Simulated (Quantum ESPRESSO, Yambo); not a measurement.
Two runs on LiCl (Fm-3m).

```
Li Cl
1.0
     0.00000    2.57150    2.57150
     2.57150    0.00000    2.57150
     2.57150    2.57150    0.00000
Li Cl
1 1
Cartesian
  0.0000 0.0000 0.0000
  2.5715 2.5715 2.5715
```

The cell and positions come from the Crystallography Open Database and are kept as given unless a step says otherwise.

The first (Yambo, G0W0 on PBE, norm-conserving files, 4×4×4 mesh, 146 bands, screening to 210.9 eV, Godby-Needs plasmon pole) moved the gap on the mesh from 6.28 eV to 9.00 eV.

What gap does the second give (Yambo, evGW on PBE, norm-conserving files, 4×4×4 mesh, 146 bands, screening to 210.9 eV, Godby-Needs plasmon pole, carried to self-consistency)?

10.03 eV, that is +1.03 eV from the first. Updating W too weakens the screening and widens the gap further.

The 4×4×4 mesh is coarse for this cell, which bears on the long-range parts of exchange and screening.

Measured cost of this study's runs, whether or not they are used above (PBE, LiCl, 2 atoms, cutoff 66 Ry), all on 4 MPI ranks of Intel Xeon Platinum 8259CL at 2.50GHz (Skylake/Cascade Lake), shared host:

| program | run | k-mesh | bands | runs | wall time |
| --- | --- | --- | --- | --- | --- |
| Quantum ESPRESSO's pw.x | SCF | 8×8×8 | – | 1 | 4.9 s |
| Quantum ESPRESSO's pw.x | states at fixed density | 4×4×4 | 146 | 1 | 7.3 s |

Each time is that of one step. Some steps read the files of earlier runs, which need not all be listed here.

[Paths, hosts, dates, memory and timing lines, banners, echoed tables and standing remarks are left out of the program output.]

[Logs are printed without paths, hosts, clocks, repeated set-up lines and the standing remarks that a program may print on its own settings, such as how far it seeks lower states.]

[Runs of the session that timed out or met a known fault of the program may be left out.]

[Hosts, paths, dates, database ids (printed as entryN), source tags and the programs' standing remarks are cut or masked in the printed files.]

[This study's Quantum ESPRESSO runs used version 7.5.]
